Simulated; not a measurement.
# ZnSe (Stilleite, F-43m): optical mode 1 T2, doublet against strain, fitted and tested on a withheld row

System: ZnSe (Stilleite, F-43m), 1 Zn and 1 Se in the cell. From the study “ZnSe (Stilleite, F-43m) under biaxial strain in the (111) plane”.

Method: DFT PBE, scalar-relativistic, plane waves, PAW; PAW set soft_1. Settings shared by all rows: cutoff 420 eV. With the field response the log warns that the k mesh is coarse for the force constants too, so the frequencies are to be taken as unconverged. These are harmonic frequencies at zero temperature: anharmonic shifts, linewidths and thermal expansion are left out. Only the zone centre was solved, so an instability at another wavevector cannot show here.

Without the LO-TO term; optical modes are counted from below at rest and tracked from member to member by their patterns, and modes that stay within 0.3 cm⁻¹ of each other stand once; labels, where given, are those at rest; the edges not held and the atoms are relaxed in each cell.

Results; the value marked ? is withheld:

```tsv
strain (%)	optical mode 1 T2, doublet (cm⁻¹)
-4	214.85
-3	210.59
-2	205.78
-1	200.44
0	194.64
1	188.37
2	181.73
3	174.76
4	?
```

What optical mode 1 T2, doublet should the row at strain = 4 % hold? Fit a suitable law to the other rows.

**Law.** A mode that keeps its pattern shifts smoothly with strain, linearly at first; a cubic holds the slope and its change. In symbols, ω = c0 + c1 x + c2 x² + c3 x³, x in %, with optical mode 1 T2, doublet in cm⁻¹.

**Fit.** Least squares on 8 rows gives c0 = 194.626, c1 = -6.0404, c2 = -0.2166 and c3 = 0.0074242.

```tsv
strain (%)	computed	fit	computed − fit
-4	214.85	214.847	0.003
-3	210.59	210.597	-0.007
-2	205.78	205.781	-0.001
-1	200.44	200.442	-0.002
0	194.64	194.626	0.014
1	188.37	188.376	-0.006
2	181.73	181.738	-0.008
3	174.76	174.756	0.004
```

At zero strain the mode shifts by -6.04 cm⁻¹, or -3.1 %, for each percent of strain.

**Prediction.** At strain = 4 % the law predicts 167.474 cm⁻¹. The computed value is 167.43 cm⁻¹, 0.044 below the prediction (under 0.1 % of it). The row lies beyond the fitted rows, so this is an extrapolation. The miss is 6.3 times the rms residual of the fit, 0.007.

Wall times in the study that this comes from, which may hold more runs than are used here (PBE, ZnSe, 2 atoms, cutoff 420 eV), all on 4 threads of AMD EPYC (Zen 3), shared host:

| run | k-mesh | runs | wall time |
| --- | --- | --- | --- |
| cell relaxation | 8×8×8 | 1 | 9.2 s |
| cell relaxation | 12×12×12 | 9 | 7.6 to 42 s each |
| DFPT phonons | 12×12×12 | 9 | 1.9 to 2.6 min each |

[Logs are printed without paths, hosts, clocks, repeated set-up lines and the standing remarks that a program may print on its own settings, such as how far it seeks lower states.]

[Hosts, paths, dates, database ids (printed as entryN), source tags and the programs' standing remarks are cut or masked in the printed files.]
